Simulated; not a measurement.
# Collinear magnetic orders of VF3

Aim: find out whether VF3 carries moments, and which collinear order costs least.

Program: an electronic-structure code. Level of theory: PBEsol with U = 3.2 eV on V d; plane-wave spin-polarised DFT, collinear, default PAW files, self-consistent single point. Results are calculated unless marked as measured.

## 1. Set-up

It takes space group P-1 (No. 2, triclinic). Conventional cell: a = 5.052 Å, b = 5.059 Å, c = 5.302 Å, α = 62.15°, β = 62.09°, γ = 60.49°. Nearest to V lie 6 F at 1.92 to 1.97 Å. Nearest to V lie 6 F at 1.92 to 1.96 Å. F has 2 V at 1.92 to 1.97 Å nearest. Nearest to F lie 2 V at 1.93 to 1.95 Å. Nearest to F lie 2 V at 1.92 to 1.96 Å. Farther neighbours and most contacts between anions are not listed.

## 2. Order 1, typed as ferro ++

The density is converged from the given moments; the state reached depends on that start.

All moments start parallel, the simplest order.

The input, input.yaml:

```yaml
crystal:
  lattice:
    - [5.0519641509, 0.0, 0.0]
    - [2.4921548904, 4.402230155, 0.0]
    - [2.481607343, 1.4412332161, 4.4586518345]
  atoms:
    - { symbol: V, position: [0.5, 0.5, 0.5], spin: 2.0 }
    - { symbol: V, position: [0.0, 0.0, 0.0], spin: 2.0 }
    - { symbol: F, position: [0.75817497, 0.12438178, 0.74723649] }
    - { symbol: F, position: [0.86893019, 0.62981377, 0.25116596] }
    - { symbol: F, position: [0.37397564, 0.74202709, 0.75383495] }
    - { symbol: F, position: [0.24182503, 0.87561822, 0.25276351] }
    - { symbol: F, position: [0.13106981, 0.37018623, 0.74883404] }
    - { symbol: F, position: [0.62602436, 0.25797291, 0.24616505] }
magnetization:
  spin_polarized: true
kpoints:
  mp_grid: { grid: [8, 8, 8] }
hamiltonian:
  xc: pbesol
  hubbard:
    sites: [{ species: V, l: d, u_eff: 3.2 }]
    projectors: ortho-atomic
scf:
  occupations: { method: fermi_dirac, width: 0.05 }
checkpoint:
  write: ground.run
  compress: false
  write_wavefunctions: false
  write_every: 100000
```

On the command line:

```sh
$ dft run input.yaml --threads 4 --pin off --max-ram 8192MiB --backend cpu --events-out ev --progress --plain --runs-dir out
```

Numbers of over 12 decimals in the logs are rounded to 6 here.

The program printed:

```text
Engine: dft, aarch64-unknown-linux-gnu
Pseudopotentials: kind: paw
Pseudopotential: V, paw, valence charge 13, recommended cutoff 420 eV (normal), V.paw
Pseudopotential: F, paw, valence charge 7, recommended cutoff 420 eV (normal), F.paw
Functional definition: PBEsol
  exchange = pbesol_x
  correlation = pbesol_c
Crystal: 8 atoms, lattice volume = 99.160 Å³
Basis set: ecut = 420 eV, 1925 PW (Γ)
Bands: 44, of which v1, the nominal top of the filled ones, is band 34 counted from 1 (33 counted from 0)
Symmetry: 2 space group operations
Space group: P-1 (ITA 2), of the structure as read, at distance tolerance 4.6e-5 Å
Magnetic group: BNS 2.4 (UNI 4), of the structure as read, at distance tolerance 4.6e-5 Å
k-points: 260 of 512
Non-local potential: V, projectors of the file, l = 0: 3, l = 1: 2, l = 2: 3, l = 3: 1
Non-local potential: F, projectors of the file, l = 0: 2, l = 1: 2, l = 2: 1
PAW form: soft (Blöchl's): semilocal exchange-correlation on the pseudo side does not see the compensation charge
PAW frozen core: V, regenerated for the run's functional, and the local potential with it (the file was generated under x = pbe(κ = 0.804, μ = 0.219515), c = pbe(β = 0.066725))
PAW frozen core: F, regenerated for the run's functional, and the local potential with it (the file was generated under x = pbe(κ = 0.804, μ = 0.219515), c = pbe(β = 0.066725))
PAW one-centre angular grid: V, 590 points (default); XC on 64 Gauss nodes
PAW one-centre angular grid: F, 110 points (default); XC on 64 Gauss nodes
Initial density: superposition of atomic densities (chi_scale 0.1, normalization cell, long waves kept (reshape's long-wave potential 0.01 eV rms))
Starting moments: Σ|m| = 4 μB on 2 of 8 sites
Initial wavefunctions: pseudopotential atomic-orbital guess
Functional: x = pbesol(κ = 0.804, μ = 0.123457), c = pbesol(β = 0.046)
SCF iter   1: F=—  HF=-10582.937352 eV  |F-HF|=—  |Δ(HF+E_count)|=         —  Δρ=1.70e-1 (↑1.70e-1 ↓1.07e-1)  dr2=8.23e1  dr2_m=1.12e0  M=4.000 μB ∫|m|=5.763 μB  β_m=1.00  ethr=3.10e-3  ⟨swp⟩=6.4  Hψ=86129  notcnv=0
preconditioner: auto → Kerker (q_TF=auto, 2.562 Å⁻¹)  [metal: Δε(μ)=0.001 eV  Ē_g=10.448 eV  σ=0.050 eV  W_gap=0.00  n_scr=26 (ndim 8)  ℏωp=26.9 eV  f_vac=0.079  D(μ)=5.69/eV (n_scr^D=58)]
spin=Collinear: Kerker preconditioning applied to the charge; magnetization (m = ρ↑ − ρ↓) channel mixes plain (no charge-response kernel on spin).
SCF iter   2: F=—  HF=-10573.836638 eV  |F-HF|=—  |Δ(HF+E_count)|=    9.10e0  Δρ=3.54e-2 (↑3.54e-2 ↓2.05e-2)  dr2=2.03e0  dr2_m=2.16e-1  M=4.000 μB ∫|m|=4.712 μB  β_m=0.30  ethr=3.10e-3  ⟨swp⟩=3.0  Hψ=54521  notcnv=0  defer=830
SCF iter   3: F=—  HF=-10574.217310 eV  |F-HF|=—  |Δ(HF+E_count)|=   3.81e-1  Δρ=2.73e-2 (↑2.73e-2 ↓1.48e-2)  dr2=1.23e0  dr2_m=1.51e-1  M=4.000 μB ∫|m|=4.664 μB  β_m=0.30  ethr=2.98e-3  ⟨swp⟩=2.0  Hψ=28898  notcnv=0  defer=1453
SCF iter   4: F=—  HF=-10574.436399 eV  |F-HF|=—  |Δ(HF+E_count)|=   2.19e-1  Δρ=1.45e-2 (↑1.24e-2 ↓1.45e-2)  dr2=2.21e-1  dr2_m=1.00e-1  M=4.000 μB ∫|m|=4.572 μB  β_m=0.30  ethr=1.81e-3  ⟨swp⟩=2.5  Hψ=40957  notcnv=0  defer=1444
SCF iter   5: F=—  HF=-10574.683021 eV  |F-HF|=—  |Δ(HF+E_count)|=   2.47e-1  Δρ=1.59e-2 (↑1.59e-2 ↓8.20e-3)  dr2=1.08e-1  dr2_m=1.10e-1  M=4.000 μB ∫|m|=4.491 μB  β_m=0.30  ethr=3.25e-4  ⟨swp⟩=2.2  Hψ=29515  notcnv=0  defer=1444
SCF iter   6: F=—  HF=-10574.950272 eV  |F-HF|=—  |Δ(HF+E_count)|=   2.67e-1  Δρ=1.63e-2 (↑1.63e-2 ↓7.13e-3)  dr2=1.17e-1  dr2_m=1.07e-1  M=4.000 μB ∫|m|=4.401 μB  β_m=0.30  ethr=1.59e-4  ⟨swp⟩=2.8  Hψ=40211  notcnv=0  defer=1437
SCF iter   7: F=—  HF=-10575.198358 eV  |F-HF|=—  |Δ(HF+E_count)|=   2.48e-1  Δρ=1.35e-2 (↑1.35e-2 ↓5.91e-3)  dr2=3.94e-2  dr2_m=8.03e-2  M=4.000 μB ∫|m|=4.355 μB  β_m=0.30  ethr=1.59e-4  ⟨swp⟩=2.2  Hψ=31137  notcnv=0  defer=1423
SCF iter   8: F=—  HF=-10575.381690 eV  |F-HF|=—  |Δ(HF+E_count)|=   1.83e-1  Δρ=8.29e-3 (↑8.29e-3 ↓7.31e-3)  dr2=1.79e-2  dr2_m=4.75e-2  M=4.000 μB ∫|m|=4.321 μB  β_m=0.30  ethr=5.79e-5  ⟨swp⟩=2.3  Hψ=44515  notcnv=0  defer=1413
SCF iter   9: F=—  HF=-10575.489414 eV  |F-HF|=—  |Δ(HF+E_count)|=   1.08e-1  Δρ=6.82e-3 (↑6.82e-3 ↓5.23e-3)  dr2=2.09e-3  dr2_m=3.25e-2  M=4.000 μB ∫|m|=4.270 μB  β_m=0.30  ethr=2.63e-5  ⟨swp⟩=2.1  Hψ=38034  notcnv=0  defer=1413
Mixer restart at iter 9: flushing history
spin-set hold released at iteration 9 (site moments contracting): the magnetisation degrees of freedom join the quasi-Newton model from the next iteration; the mixer history was flushed
[...]
SCF iter  29: F=—  HF=-10575.659228 eV  |F-HF|=—  |Δ(HF+E_count)|=   3.79e-6  Δρ=2.32e-5 (↑2.32e-5 ↓1.90e-5)  dr2=9.26e-7  dr2_m=3.22e-8  M=4.000 μB ∫|m|=4.135 μB  β_m=0.81  ethr=6.12e-10  ⟨swp⟩=2.6  Hψ=39728  notcnv=0  defer=1406
SCF iter  30: F=—  HF=-10575.659230 eV  |F-HF|=—  |Δ(HF+E_count)|=   1.59e-6  Δρ=1.04e-5 (↑1.04e-5 ↓5.66e-6)  dr2=9.33e-8  dr2_m=2.17e-8  M=4.000 μB ∫|m|=4.135 μB  β_m=0.94  ethr=1.47e-10  ⟨swp⟩=1.3  Hψ=65041  notcnv=0
iter 31 met the thresholds in force, and the SCF goes on: an eigenvalue changes by 0.51 meV, over its tolerance of 0.50 meV (output.eigenvalues, Limitations)
SCF iter  31: F=-10575.659230 eV  HF=-10575.659230 eV  |F-HF|=3.61e-8  |Δ(HF+E_count)|=   3.33e-7  Δρ=6.40e-6 (↑6.40e-6 ↓2.45e-6)  dr2=3.72e-8  dr2_m=7.47e-9  M=4.000 μB ∫|m|=4.135 μB  β_m=0.97  ethr=1.37e-10  ⟨swp⟩=3.0  Hψ=55432  notcnv=0
SCF iter  32: F=-10575.659230 eV  HF=-10575.659230 eV  |F-HF|=1.49e-8  |Δ(HF+E_count)|=   1.05e-7  Δρ=5.47e-6 (↑5.47e-6 ↓1.21e-6)  dr2=1.71e-8  dr2_m=6.06e-9  M=4.000 μB ∫|m|=4.135 μB  ethr=5.48e-11  ⟨swp⟩=1.0  Hψ=64115  notcnv=0
SCF 1 converged in 32 iterations: F = -10575.659230 eV  dr2 = 1.71e-8
  greatest PAW one-centre occupation: 1.000 electrons in one spin orbital (limit 2), on the V atom at site 1 (counted from 0), in its partial waves of l = 0
Initial density: read from a saved state, or passed on in memory by an earlier SCF of this step, an earlier step, the calling program or the single point that the run made first
Starting moments: Σ|m| = 4 μB on 2 of 8 sites; this step starts from the density that it was given
Initial wavefunctions: those read from a saved state, or passed on in memory by an earlier step or the calling program
iter 1 solved again at ethr=2.50e-11 eV; its pass at ethr=1.47e-6 eV (dr2=1.70e-8 eV) is discarded
SCF iter   1: F=—  HF=-10575.659230 eV  |F-HF|=—  |Δ(HF+E_count)|=         —  Δρ=5.46e-6 (↑5.46e-6 ↓1.21e-6)  dr2=1.70e-8  dr2_m=6.05e-9  M=4.000 μB ∫|m|=4.135 μB  ethr=2.50e-11  ⟨swp⟩=1.0  Hψ=100450  notcnv=0
preconditioner: auto → Resta (q_TF=auto, 2.562 Å⁻¹)  ε∞=5.0  [insulator: Δε(μ)=1.632 eV  Ē_g=13.490 eV  σ=0.050 eV  W_gap=1.00  n_scr=26 (ndim 8)  ℏωp=26.9 eV  f_vac=0.169  D(μ)=0.00/eV (n_scr^D=0)  ε∞_Penn≈5.0]
spin=Collinear: Resta preconditioning applied to the charge; magnetization (m = ρ↑ − ρ↓) channel mixes plain (no charge-response kernel on spin).
SCF iter   2: F=—  HF=-10575.659233 eV  |F-HF|=—  |Δ(HF+E_count)|=   2.81e-6  Δρ=1.16e-4 (↑1.16e-4 ↓9.99e-5)  dr2=3.64e-5  dr2_m=3.14e-7  M=4.000 μB ∫|m|=4.136 μB  ethr=1.47e-6  ⟨swp⟩=1.0  Hψ=65563  notcnv=0
SCF iter   3: F=—  HF=-10575.659225 eV  |F-HF|=—  |Δ(HF+E_count)|=   7.30e-6  Δρ=1.37e-5 (↑1.37e-5 ↓6.93e-6)  dr2=1.29e-7  dr2_m=4.71e-8  M=4.000 μB ∫|m|=4.135 μB  ethr=6.35e-8  ⟨swp⟩=1.0  Hψ=47840  notcnv=0
SCF iter   4: F=-10575.659230 eV  HF=-10575.659230 eV  |F-HF|=1.82e-9  |Δ(HF+E_count)|=   4.93e-6  Δρ=1.49e-6 (↑1.48e-6 ↓1.49e-6)  dr2=3.74e-9  dr2_m=3.50e-10  M=4.000 μB ∫|m|=4.135 μB  ethr=1.47e-10  ⟨swp⟩=1.0  Hψ=65124  notcnv=0
an SCF along what the orbitals of the run's state read of its open shells (or to have them read: on a GPU, or by another smearing), with the run's symmetry operations kept, reached no lower state that the run goes on to. This is no proof of a minimum
SCF converged after 32 iterations
an eigenvalue changed by more than its tolerance at an iteration that met the thresholds in force, so the SCF went on 1 time: the last check found none over its tolerance
Magnetization: 4.0000 μB (36.0000 up, 32.0000 down)
Absolute magnetization: 4.1420 μB (∫|ρ↑−ρ↓|, with the PAW one-centre terms)
Spin contamination: 0.0145 ħ² per cell (⟨S²⟩ above its minimum at these occupations)
Per-site moments (μB) at R_I (Å): [(1.526748, 0.791871), (1.524507, 0.790464), (0.00293716, 0.790464), (0.00603281, 0.797799), (0.00182078, 0.791871), (0.00293716, 0.790464), (0.00603281, 0.797799), (0.00182078, 0.791871)]
Free energy (F): -10575.659230 eV
Harris-Foulkes:  -10575.659230 eV  (|F-HF|=1.49e-8)
Internal energy: -10575.659230 eV  (E = F + TS)
E sigma→0 (E₀):  -10575.659230 eV
Fermi energy:    5.687016 eV
--- Per-component energies (eV) ---
  E_band       = -821.532954
  E_kinetic    = 1898.743719
  E_local      = -6664.951875  (includes V_loc(G=0)·N_el)
  E_nonlocal   = 355.464271
  E_hartree    = 2654.345458
  E_xc         = -724.978975
  E_vxc        = -930.429292  (∫ρ·V_xc dr)
  E_hubbard    = 3.052194  (on-site DFT+U / exact-exchange correction)
  E_vhub       = -3.753742  (the Hubbard potential's part of the band-sum identity)
  E_paw        = -3333.788590  (= ΣΔE_a)
  E_vpaw       = -785.309031  (= ΣTr[D̂ρ^β])
  E_aug_tail   = 0.012809  (compensation charges beyond the density's cutoff)
  E_ewald      = -4764.112255
  E_core_change = 0.554014  (= ΣΔE_core)
  E_smearing   = -0.000000  (= −TS)
  E_closure    = -0.000000  (closes the sum)
  Σ components = -10575.659230   (vs F -10575.659230, Δ=0.00e0)
Occupation matrices written to <dir>
```

Elapsed: 4 min, on 4 threads of Arm Neoverse V2, shared host; peak memory 5.5 GiB.

Reading the cycles: dr2 is the Hartree energy of the density residual (eV), the measure of convergence; HF is the Harris–Foulkes estimate of the energy, which meets the free energy F at convergence.

Site moment by atom:

```
atom  site moment (μB)
  V1              1.53
  V2              1.52
  F3              0.00
  F4              0.01
  F5              0.00
  F6              0.00
  F7              0.01
  F8              0.00
```

The run ends ferromagnetic, with moments up to 1.53 μB.

## 3. Start 2: antiferro +−

Opposed moments come next; the k mesh has the same density, so that energies compare.

The shells start from the occupation matrices of the lowest run so far, in the hope that the orders share one orbital state.

The input, input.yaml:

```yaml
crystal:
  lattice:
    - [5.0519641509, 0.0, 0.0]
    - [2.4921548904, 4.402230155, 0.0]
    - [2.481607343, 1.4412332161, 4.4586518345]
  atoms:
    - { symbol: V, position: [0.5, 0.5, 0.5], spin: 2.0 }
    - { symbol: V, position: [0.0, 0.0, 0.0], spin: -2.0 }
    - { symbol: F, position: [0.75817497, 0.12438178, 0.74723649] }
    - { symbol: F, position: [0.86893019, 0.62981377, 0.25116596] }
    - { symbol: F, position: [0.37397564, 0.74202709, 0.75383495] }
    - { symbol: F, position: [0.24182503, 0.87561822, 0.25276351] }
    - { symbol: F, position: [0.13106981, 0.37018623, 0.74883404] }
    - { symbol: F, position: [0.62602436, 0.25797291, 0.24616505] }
magnetization:
  spin_polarized: true
kpoints:
  mp_grid: { grid: [8, 8, 8] }
hamiltonian:
  xc: pbesol
  hubbard:
    occupation_matrices:
      a0_more:
        matrix:
          - [0.2574, -0.0471, 0.1924, -0.0591, 0.2254]
          - [-0.0471, 0.514, 0.0255, -0.3407, -0.1642]
          - [0.1924, 0.0255, 0.5016, -0.1609, 0.2845]
          - [-0.0591, -0.3407, -0.1609, 0.6615, 0.0359]
          - [0.2254, -0.1642, 0.2845, 0.0359, 0.5838]
      a0_less:
        matrix:
          - [0.0822, 0.0014, -0.0058, 0.0009, -0.0056]
          - [0.0014, 0.1375, 0.0061, 0.0448, 0.0211]
          - [-0.0058, 0.0061, 0.1407, 0.0283, -0.0397]
          - [0.0009, 0.0448, 0.0283, 0.101, 0.0002]
          - [-0.0056, 0.0211, -0.0397, 0.0002, 0.1013]
      a1_more:
        matrix:
          - [0.2412, 0.1798, -0.066, 0.2149, -0.0317]
          - [0.1798, 0.5224, 0.0019, 0.2923, -0.1624]
          - [-0.066, 0.0019, 0.5016, -0.1549, -0.3449]
          - [0.2149, 0.2923, -0.1549, 0.5717, 0.0196]
          - [-0.0317, -0.1624, -0.3449, 0.0196, 0.6806]
      a1_less:
        matrix:
          - [0.0826, -0.005, 0.0025, -0.0055, 0.0009]
          - [-0.005, 0.1452, -0.0001, -0.0457, 0.0255]
          - [0.0025, -0.0001, 0.133, 0.0219, 0.04]
          - [-0.0055, -0.0457, 0.0219, 0.1016, 0.0]
          - [0.0009, 0.0255, 0.04, 0.0, 0.1003]
    sites:
      - { site: 0, l: d, u_eff: 3.2, starting_ns: [{ spin: up, occupation_matrix: a0_more }, { spin: down, occupation_matrix: a0_less }] }
      - { site: 1, l: d, u_eff: 3.2, starting_ns: [{ spin: up, occupation_matrix: a1_less }, { spin: down, occupation_matrix: a1_more }] }
    projectors: ortho-atomic
scf:
  occupations: { method: fermi_dirac, width: 0.05 }
  lower_state_search: "off"
checkpoint:
  write: ground.run
  compress: false
  write_wavefunctions: false
  write_every: 100000
```

The program printed:

```text
[...]
Crystal: 8 atoms, lattice volume = 99.160 Å³
Basis set: ecut = 420 eV, 1925 PW (Γ)
Bands: 44, of which v1, the nominal top of the filled ones, is band 34 counted from 1 (33 counted from 0)
Symmetry: 2 space group operations
[...]
k-points: 260 of 512
[...]
Starting moments: Σ|m| = 4 μB on 2 of 8 sites
Starting magnetic order: compensated ferrimagnet; no operation exchanges its spin sublattices
[...]
SCF iter   1: F=—  HF=-10582.717754 eV  |F-HF|=—  |Δ(HF+E_count)|=         —  Δρ=1.24e-1 (↑1.24e-1 ↓1.24e-1)  dr2=6.22e1  dr2_m=5.45e-1  M=0.001 μB ∫|m|=4.596 μB  β_m=1.00  ethr=3.10e-3  ⟨swp⟩=6.2  Hψ=83755  notcnv=0  defer=57
[...]
SCF iter  36: F=-10575.635334 eV  HF=-10575.635334 eV  |F-HF|=5.66e-10  |Δ(HF+E_count)|=   1.06e-8  Δρ=9.58e-7 (↑9.06e-7 ↓9.58e-7)  dr2=9.23e-10  dr2_m=3.01e-10  M=0.000 μB ∫|m|=4.028 μB  ethr=4.08e-12  ⟨swp⟩=1.0  Hψ=64764  notcnv=0
SCF 1 converged in 36 iterations: F = -10575.635334 eV  dr2 = 9.23e-10
[...]
SCF converged after 36 iterations
[...]
Magnetization: 0.0000 μB (34.0000 up, 34.0000 down)
Absolute magnetization: 4.0282 μB (∫|ρ↑−ρ↓|, with the PAW one-centre terms)
[...]
Per-site moments (μB) at R_I (Å): [(1.497887, 0.791871), (-1.495754, 0.790464), (0.00492119, 0.790464), (-0.00134118, 0.797799), (-0.00373871, 0.791871), (0.00492119, 0.790464), (-0.00134118, 0.797799), (-0.00373871, 0.791871)]
Free energy (F): -10575.635334 eV
[...]
Internal energy: -10575.635334 eV  (E = F + TS)
E sigma→0 (E₀):  -10575.635334 eV
Fermi energy:    5.643366 eV
[...]
--- Specified on-site occupations, and those of the state reported ---
  electrons in the specified blocks: 6.1612 specified, 6.1549 found
  site 0 (l=d) ↑: largest change of an orbital's occupation 0.1294; electrons 2.5183 specified, 2.4931 found; spectral distance 0.0207
  site 1 (l=d) ↓: largest change of an orbital's occupation 0.1229; electrons 2.5175 specified, 2.4926 found; spectral distance 0.0205
[...]
Occupation matrices written to <dir>
```

Elapsed: 95 s, on 4 threads; peak memory 1.9 GiB.

Site moment by atom:

```
atom  site moment (μB)
  V1              1.50
  V2             -1.50
  F3              0.00
  F4              0.00
  F5              0.00
  F6              0.00
  F7              0.00
  F8              0.00
```

The run ends antiferromagnetic, with moments up to 1.50 μB, 2.99 meV an atom above the first run in free energy.

(Continued in part 2 of 2.)

[Logs and program files are shortened in this print: banners, set-up blocks, solver, clock and traceback lines can be left out without a mark of their own.]

[Logs are printed without paths, hosts, clocks, repeated set-up lines and the standing remarks that a program may print on its own settings, such as how far it seeks lower states.]

[Hosts, paths, dates, database ids (printed as entryN), source tags and the programs' standing remarks are cut or masked in the printed files.]

[Where a cell is said to come from a database of computed structures, the database is the Materials Project.]
